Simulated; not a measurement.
# TaN (P-6m2): mode 6 A2'' against volume, fitted and tested on a withheld row

System: TaN (P-6m2), 1 N and 1 Ta in the cell. From the study “TaN (P-6m2): zone-centre modes under pressure”.

Method: DFT LDA, scalar-relativistic, plane waves, PAW; PAW set soft_1. Settings shared by all rows: cutoff 420 eV. These are harmonic frequencies at zero temperature: anharmonic shifts, linewidths and thermal expansion are left out. Spin-orbit coupling is left out, which can matter for the heavy elements here. The PAW files were made for PBE; the program adapts parts of them to the functional of the run, but their partial waves stay those of PBE, an approximation that was not tested in this session. Only the zone centre was solved, so an instability at another wavevector cannot show here.

Each mode is tracked from rest by its pattern, and modes that stay within 0.3 cm⁻¹ of each other stand once; shape and atoms are relaxed in each cell where symmetry leaves them free; all runs use 18×18×16 k points and Methfessel-Paxton smearing of 0.2 eV.

Computed values, one withheld:

| volume (Å³/atom) | mode 6 A2'' (cm⁻¹) |
| --- | --- |
| 9.3884 | ? |
| 9.597 | 674.5 |
| 9.8056 | 646.7 |
| 10.014 | 619.6 |
| 10.223 | 593.4 |
| 10.327 | 580.6 |
| 10.432 | 567.9 |
| 10.64 | 543.0 |
| 10.849 | 518.8 |
| 11.057 | 495.1 |

**Question.** What mode 6 A2'' should the row at volume = 9.3884 Å³/atom hold? Fit a suitable law to the other rows.

**Law.** A mode obeys ln ω = const − γ ln V where its Grüneisen parameter γ is constant; over this range γ drifts, so a cubic in u = ln(V/10.327) is fitted. In symbols, ln ω = c0 + c1 u + c2 u² + c3 u³, with mode 6 A2'' in cm⁻¹.

**Fit.** Least squares on 9 rows gives c0 = 6.3641, c1 = -2.1754, c2 = -2.0383 and c3 = -3.6274.

| volume (Å³/atom) | ln ω | computed | fit | computed − fit |
| --- | --- | --- | --- | --- |
| 9.597 | 6.5140 | 674.5 | 674.56 | -0.06 |
| 9.8056 | 6.4719 | 646.7 | 646.67 | 0.03 |
| 10.014 | 6.4291 | 619.6 | 619.70 | -0.10 |
| 10.223 | 6.3859 | 593.4 | 593.43 | -0.03 |
| 10.327 | 6.3641 | 580.6 | 580.62 | -0.02 |
| 10.432 | 6.3419 | 567.9 | 567.86 | 0.04 |
| 10.64 | 6.2971 | 543.0 | 543.07 | -0.07 |
| 10.849 | 6.2515 | 518.8 | 518.76 | 0.04 |
| 11.057 | 6.2048 | 495.1 | 495.15 | -0.05 |

At u = 0 the slope gives γ = −c1 = 2.18, and γ changes by −2 c2 = 4.08 per unit of ln V.

**Prediction.** At volume = 9.3884 Å³/atom, the fit gives ln ω = 6.5560, so the law predicts 703.47 cm⁻¹. The computed value is 703.2 cm⁻¹, 0.27 below the prediction (under 0.1 % of it). The row lies beyond the fitted rows, so this is an extrapolation.

Measured cost of this study's runs, whether or not they are used above (LDA, TaN, 2 atoms, cutoff 420 eV), all on 4 threads of Arm Neoverse V1, shared host:

| run | k-mesh | runs | wall time |
| --- | --- | --- | --- |
| cell relaxation | 9×9×8 | 1 | 4.5 s |
| cell relaxation | 18×18×14 | 1 | 11 s |
| cell relaxation | 18×18×16 | 10 | 11 to 20 s each |
| DFPT phonons | 18×18×16 | 10 | 27 to 29 s each |

[Hosts, paths, dates, database ids (printed as entryN), source tags and the programs' standing remarks are cut or masked in the printed files.]
